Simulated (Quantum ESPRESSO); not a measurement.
# Collinear magnetic orders of FeAgO2 with Quantum ESPRESSO, part 2 of 2

A self-consistent run ends on one state, which hangs on the start. Several orders of FeAgO2 are started in Quantum ESPRESSO and their energies compared.

Quantum ESPRESSO 7.5; LDA; plane waves with GBRV 1.5 LDA potentials, no spin-orbit coupling.

So far, absolute magnetization (μB): step 2 (run 1 (ferro ++)) 8.28.

The database entry behind the starting cell has ideal inner coordinates that were not refined, so it need not match the best structure at ambient conditions.

### Step 3. Start 2: antiferro +−

pw.in

```
&CONTROL
  calculation = 'scf'
  prefix = 'pwscf'
  outdir = './tmp'
  pseudo_dir = './pseudo'
  disk_io = 'nowf'
/
&SYSTEM
  ibrav = 0
  celldm(1) = 8
  nat = 8
  ntyp = 4
  ecutwfc = 40
  ecutrho = 280
  nbnd = 60
  occupations = 'smearing'
  smearing = 'fd'
  degauss = 0.00367493
  nspin = 2
  starting_magnetization(1) = 0.25
  starting_magnetization(2) = -0.25
  starting_magnetization(3) = 0
  starting_magnetization(4) = 0
/
&ELECTRONS
  conv_thr = 1.6d-08
  electron_maxstep = 150
  mixing_beta = 0.3
/
ATOMIC_SPECIES
Fe1    55.8450 fe_lda_v1.5.uspp.F.UPF
Fe2    55.8450 fe_lda_v1.5.uspp.F.UPF
Ag    107.8682 ag_lda_v1.4.uspp.F.UPF
O      15.9990 o_lda_v1.2.uspp.F.UPF
CELL_PARAMETERS alat
   0.7178597115922    0.0000000000000    0.0000000000000
  -0.3589298557961    0.6216847465920    0.0000000000000
   0.0000000000000    0.0000000000000    2.9278944143421
ATOMIC_POSITIONS crystal
Fe1     0.0000000000    0.0000000000    0.0000000000
Fe2     0.0000000000    0.0000000000    0.5000000000
Ag      0.3333333333    0.6666666667    0.2500000000
Ag      0.6666666667    0.3333333333    0.7500000000
O       0.3333333333    0.6666666667    0.0833000000
O       0.6666666667    0.3333333333    0.5833000000
O       0.3333333333    0.6666666667    0.4167000000
O       0.6666666667    0.3333333333    0.9167000000
K_POINTS automatic
8 8 2 0 0 0
```

Run with:

```
$ OMP_NUM_THREADS=1 mpirun -n 4 pw.x -nk 4 -in pw.in > pw.out
```

The log of the run:

```text
[banner, memory and clock lines left out]
Program PWSCF v.7.5 starts

     Message from routine setup:
     using ibrav=0 with symmetry is DISCOURAGED, use correct ibrav instead

     bravais-lattice index     =            0
     lattice parameter (alat)  =       8.0000  a.u.
     unit-cell volume          =     669.0139 (a.u.)^3
     number of atoms/cell      =            8
     number of atomic types    =            4
     number of electrons       =        94.00
     number of Kohn-Sham states=           60
     kinetic-energy cutoff     =      40.0000  Ry
     charge density cutoff     =     280.0000  Ry
     scf convergence threshold =      1.6E-08
     mixing beta               =       0.3000
     number of iterations used =            8  plain     mixing
     Exchange-correlation= SLA  PZ   NOGX NOGC
                           (   1   1   0   0   0   0   0)

     celldm(1)=   8.000000  celldm(2)=   0.000000  celldm(3)=   0.000000
     celldm(4)=   0.000000  celldm(5)=   0.000000  celldm(6)=   0.000000

     crystal axes: (cart. coord. in units of alat)
               a(1) = (   0.717860   0.000000   0.000000 )
               a(2) = (  -0.358930   0.621685   0.000000 )
               a(3) = (   0.000000   0.000000   2.927894 )

     reciprocal axes: (cart. coord. in units 2 pi/alat)
               b(1) = (  1.393030  0.804266 -0.000000 )
               b(2) = (  0.000000  1.608532  0.000000 )
               b(3) = (  0.000000 -0.000000  0.341542 )

     PseudoPot. # 1 for Fe read from file:
     fe_lda_v1.5.uspp.F.UPF
     Pseudo is Ultrasoft + core correction, Zval = 16.0

     PseudoPot. # 2 for Fe read from file:
     fe_lda_v1.5.uspp.F.UPF
     Pseudo is Ultrasoft + core correction, Zval = 16.0

     PseudoPot. # 3 for Ag read from file:
     ag_lda_v1.4.uspp.F.UPF
     Pseudo is Ultrasoft + core correction, Zval = 19.0

     PseudoPot. # 4 for O  read from file:
     o_lda_v1.2.uspp.F.UPF
     Pseudo is Ultrasoft + core correction, Zval =  6.0

     atomic species   valence    mass     pseudopotential
     Fe1              16.00    55.84500     Fe( 1.00)
     Fe2              16.00    55.84500     Fe( 1.00)
     Ag               19.00   107.86820     Ag( 1.00)
     O                 6.00    15.99900     O ( 1.00)

     Starting magnetic structure
     atomic species   magnetization
     Fe1             0.250
     Fe2            -0.250
     Ag              0.000
     O               0.000

     12 Sym. Ops., with inversion, found

   Cartesian axes

     site n.     atom                  positions (alat units)
         1        Fe1    tau(   1) = (   0.0000000   0.0000000   0.0000000  )
         2        Fe2    tau(   2) = (   0.0000000   0.0000000   1.4639472  )
         3        Ag     tau(   3) = (  -0.0000000   0.4144565   0.7319736  )
         4        Ag     tau(   4) = (   0.3589299   0.2072282   2.1959208  )
         5        O      tau(   5) = (  -0.0000000   0.4144565   0.2438936  )
         6        O      tau(   6) = (   0.3589299   0.2072282   1.7078408  )
         7        O      tau(   7) = (  -0.0000000   0.4144565   1.2200536  )
         8        O      tau(   8) = (   0.3589299   0.2072282   2.6840008  )

     number of k points=    20  Fermi-Dirac smearing, width (Ry)=  0.0037
                       cart. coord. in units 2pi/alat
        k(    1) = (   0.0000000   0.0000000   0.0000000), wk =   0.0078125
        k(    2) = (   0.0000000   0.0000000  -0.1707712), wk =   0.0078125
        k(    3) = (   0.0000000   0.2010665   0.0000000), wk =   0.0468750
        k(    4) = (   0.0000000   0.2010665  -0.1707712), wk =   0.0468750
        k(    5) = (   0.0000000   0.4021331   0.0000000), wk =   0.0468750
        [... 15 further k-points ...]

     Dense  grid:    53045 G-vectors     FFT dimensions: (  32,  32, 125)

     Smooth grid:    22877 G-vectors     FFT dimensions: (  24,  24,  96)

     Check: negative core charge=   -0.000025
     Generating pointlists ...
     new r_m :   0.1984 (alat units)  1.5869 (a.u.) for type    1
     new r_m :   0.1984 (alat units)  1.5869 (a.u.) for type    2
     new r_m :   0.2013 (alat units)  1.6107 (a.u.) for type    3
     new r_m :   0.1984 (alat units)  1.5869 (a.u.) for type    4

     Initial potential from superposition of free atoms

     starting charge      90.9999, renormalised to      94.0000
     Starting wfcs are   68 randomized atomic wfcs

     Self-consistent Calculation

     iteration #  1     ecut=    40.00 Ry     beta= 0.30
     Davidson diagonalization with overlap
     ethr =  1.00E-02,  avg # of iterations =  2.2

     total energy              =   -1185.55992855 Ry
     estimated scf accuracy    <      83.35192100 Ry

     total magnetization       =     0.00 Bohr mag/cell
     absolute magnetization    =     0.84 Bohr mag/cell

     iteration #  2     ecut=    40.00 Ry     beta= 0.30
     Davidson diagonalization with overlap
     ethr =  1.00E-02,  avg # of iterations =  4.5

     total energy              =   -1214.17153058 Ry
     estimated scf accuracy    <     196.00518904 Ry

     total magnetization       =     0.00 Bohr mag/cell
     absolute magnetization    =     0.29 Bohr mag/cell

     [... further iterations left out ...]

     iteration # 27     ecut=    40.00 Ry     beta= 0.30
     Davidson diagonalization with overlap
     ethr =  1.18E-10,  avg # of iterations =  1.5

     total energy              =   -1221.02021138 Ry
     estimated scf accuracy    <       0.00000010 Ry

     total magnetization       =    -0.00 Bohr mag/cell
     absolute magnetization    =     8.20 Bohr mag/cell

     iteration # 28     ecut=    40.00 Ry     beta= 0.30
     Davidson diagonalization with overlap
     ethr =  1.01E-10,  avg # of iterations =  1.4

     Magnetic moment per site  (integrated on atomic sphere of radius R)
     atom   1 (R=0.198)  charge= 13.1801  magn=  3.3603
     atom   2 (R=0.198)  charge= 13.1786  magn= -3.3601
     atom   3 (R=0.201)  charge= 15.3200  magn= -0.0000
     atom   4 (R=0.201)  charge= 15.3200  magn= -0.0000
     atom   5 (R=0.198)  charge=  5.5065  magn=  0.1989
     atom   6 (R=0.198)  charge=  5.5056  magn= -0.1989
     atom   7 (R=0.198)  charge=  5.5056  magn= -0.1989
     atom   8 (R=0.198)  charge=  5.5065  magn=  0.1989

     End of self-consistent calculation

     [... lines left out ...]
     the Fermi energy is    11.5000 ev

!    total energy              =   -1221.02021139 Ry
     estimated scf accuracy    <       0.00000001 Ry
     smearing contrib. (-TS)   =      -0.00480556 Ry
     internal energy E=F+TS    =   -1221.01540582 Ry

     The total energy is F=E-TS. E is the sum of the following terms:
     one-electron contribution =    -638.69344558 Ry
     hartree contribution      =     361.08324999 Ry
     xc contribution           =    -143.22729035 Ry
     ewald contribution        =    -800.17791989 Ry

     total magnetization       =    -0.00 Bohr mag/cell
     absolute magnetization    =     8.20 Bohr mag/cell

     convergence has been achieved in  28 iterations
```

Elapsed: 55 s, on 4 MPI ranks of AMD EPYC 9R14 (Zen 4), shared host; peak memory 0.71 GiB; 3.6 min of CPU time.

Spin moment in the atom's sphere by atom:

```tsv
atom	spin moment in the atom's sphere (μB)
Fe1	3.36
Fe2	-3.36
Ag3	0.00
Ag4	0.00
O5	0.20
O6	-0.20
O7	-0.20
O8	0.20
```

Read from the output:

```
smearing term TS       : 0.06538 eV
magnetization          : 0 μB
absolute magnetization : 8.202 μB
final state            : antiferromagnetic
```

Spin density in the ac plane at fractional y = 0.333, with atoms of Ag and O within 0.2 Å of it.

Ten even steps from '0' (-0.31 e/Å³) to '9' (0.36 e/Å³), each cell a mean:
```
5666655444555444
4455444457998654
4444444456776554
4444444444444444
4444444444444444
4444444444444444
4444444444444444
4444444444444444
4444444444444444
4444444431001344
4433444431001344
3222234444444444
3322334444444444
4444444444444444
4444444444444444
4444444444444444
4444444444444444
4444444444444444
4444444444444444
4444444444444444
4444444444444444
4444444444444444
4444444444444444
5666655444444445
```
Columns run along a (3.0 Å), rows up along c (12.4 Å). Atoms in or near the plane, at fractional coordinates: Ag at (0.67, 0.75), O at (0.67, 0.58), O at (0.67, 0.92).

Valence density in the ac plane at fractional y = 0.333, with atoms of Ag and O within 0.2 Å of it. It is the smooth field of the valence electrons, not physical close to the nuclei.

Values in e/Å³, 24 rows by 16 columns, each cell a mean:
```
 0  0  0  0  0  0  0  0  1  1  1  1  1  1  0  0
 0  0  0  0  0  0  1  1  2  4  6  6  5  3  1  1
 0  0  0  0  0  0  0  1  2  4  5  5  4  2  1  0
 0  0  0  0  0  0  0  0  1  1  1  1  1  1  0  0
 0  0  0  0  0  0  0  1  1  2  4  4  3  2  1  0
 1  0  0  0  0  0  1  3  8 12 12 11 13  9  4  1
 0  0  0  0  0  0  1  2  6 11 12 11 12  8  3  1
 0  0  0  0  0  0  0  0  1  2  2  2  2  1  1  0
 0  0  0  0  0  0  0  0  1  1  1  1  1  1  0  0
 0  0  0  0  0  0  0  1  2  4  6  6  5  3  1  1
 0  0  0  0  0  0  0  1  2  4  5  5  4  2  1  1
 0  0  1  1  0  0  0  0  0  1  1  1  1  1  0  0
 0  0  1  1  1  0  0  0  0  0  0  0  0  0  0  0
 0  0  1  1  1  0  0  0  0  0  0  0  0  0  0  0
 0  0  0  0  0  0  0  0  0  0  0  0  0  0  0  0
 0  0  0  0  0  0  0  0  0  0  0  0  0  0  0  0
 0  0  0  0  0  0  0  0  0  0  0  0  0  0  0  0
 1  1  1  1  1  1  0  0  0  0  0  0  0  0  0  0
 0  1  1  1  1  1  0  0  0  0  0  0  0  0  0  0
 0  0  0  0  0  0  0  0  0  0  0  0  0  0  0  0
 0  0  0  0  0  0  0  0  0  0  0  0  0  0  0  0
 0  0  0  1  0  0  0  0  0  0  0  0  0  0  0  0
 0  0  1  1  1  0  0  0  0  0  0  0  0  0  0  0
 0  0  1  1  1  0  0  0  0  0  0  0  0  0  0  0
```
Columns run along a (3.0 Å), rows up along c (12.4 Å). Atoms in or near the plane, at fractional coordinates: Ag at (0.67, 0.75), O at (0.67, 0.58), O at (0.67, 0.92).

### Step 4. Energies of the orders

An order is kept where moments of 0.15 μB or more survive with the typed signs; meshes match where a doubled cell samples the same k points as the first cell.

Orders:

```tsv
start	final state	typed order kept	energy over the lowest (meV a seeded atom)	largest site moment (μB)	net moment (μB a cell of the first run)	mesh matched	CPU time (s)
ferro ++	ferromagnetic	yes	20.66	3.339	8.273	yes	184.6
antiferro +-	antiferromagnetic	yes	0	3.36	0	yes	218.4
```

### Step 5. Outcome

```yaml
lowest_state_found: antiferromagnetic (from antiferro +-)
largest_site_moment: 3.36 μB
next_state_with_moments: ferromagnetic, 20.7 meV a seeded atom higher
```

**Reading.** The smearing terms TS of the orders run from 33 to 41 meV a seeded atom, so the differences would change at a smaller width: an order with a larger TS is lowered more by the smearing. This is the lowest of 2 collinear or spinless starts, no proof of the ground state. No Hubbard term acts here. In such compounds local and semilocal functionals without one often delocalise the d electrons, and can shrink or lose moments and miss the size, sign and order of the couplings. The smearing term is large for its width, so states at the Fermi level are partly filled: at this level the cell is a metal or has a gap of a few widths at most.

[Logs and program files are shortened in this print: banners, set-up blocks, solver, clock and traceback lines can be left out without a mark of their own.]

[Logs are printed without paths, hosts, clocks, repeated set-up lines and the standing remarks that a program may print on its own settings, such as how far it seeks lower states.]

[Hosts, paths, dates, database ids (printed as entryN), source tags and the programs' standing remarks are cut or masked in the printed files.]

[Where a cell is said to come from a database of computed structures, the database is the Materials Project.]
